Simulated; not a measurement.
# Calculated records

```xyz
3
Lattice="4.213 0.000 0.000 -2.106 3.648 0.000 0.000 0.000 18.395" Properties=species:S:1:pos:R:3 subject="Angle-resolved view of monolayer T-GeI2, strain +2 %" method="DFT, PBEsol, plane-wave PAW, scalar-relativistic; PAW set soft_1" program="unnamed code" settings_of_one_run="cutoff 420 eV, 6×6×1 k-mesh, Fermi-Dirac occupations, smearing width 0.02 eV, photon energies (21.2, 60, 250, 1486.7, 5950) eV, gaussian fwhm 0.45 eV, lorentzian fwhm at zero 0.1 eV, sample temperature 300 K, light unpolarised, analyser angle 45 deg from the beam (unpolarised) or the polarisation (linear), emission gaussian fwhm 0.8 eV, DOS method Gaussian, spectral half width 0.1 eV, supercell matrix ([1, 0, 0], [0, 1, 0], [0, 0, 1]), primitive lattice ([4.2126, 0.0, 0.0], [-2.1063, 3.648219, 0.0], [0.0, 0.0, 18.395]) Å, paw, PAW set soft 1" cost="2 runs, 6.9 s in all on 4 threads of Intel Xeon Platinum 8375C at 2.90GHz (Ice Lake), shared host (the runs of this entry)" notes="The program’s warnings: xc potential rough in thin density. At 1486.7 eV the valence spectrum has its highest listed peaks within 13 eV at 0.4 eV (I 5p), 1.4 eV (I 5p), 2.6 eV (I 5p), 7.4 eV (Ge 4s) and 11.9 eV (I 5s), and the deeper Ge 3d line at 24.1 eV is higher still (without the spin–orbit splitting that a measurement shows). Spin–orbit coupling is left out, which matters for the heavy atoms here. The affinity uses the Kohn–Sham gap, which is too small, so the true affinity is lower and the true ionisation potential usually higher." ionisation_potential="5.79 eV" electron_affinity_kohn_sham="3.81 eV"
I     0.000    2.432   10.910
Ge    0.000    0.000    9.197
I     2.106    1.216    7.485
```

[Logs are printed without paths, hosts, clocks, repeated set-up lines and the standing remarks that a program may print on its own settings, such as how far it seeks lower states.]

[Hosts, paths, dates, database ids (printed as entryN), source tags and the programs' standing remarks are cut or masked in the printed files.]

[Maps of the electrostatic potential energy from the program leave out the sawtooth potential of an applied field or a dipole correction, so their vacuum need not be flat; work functions include it.]
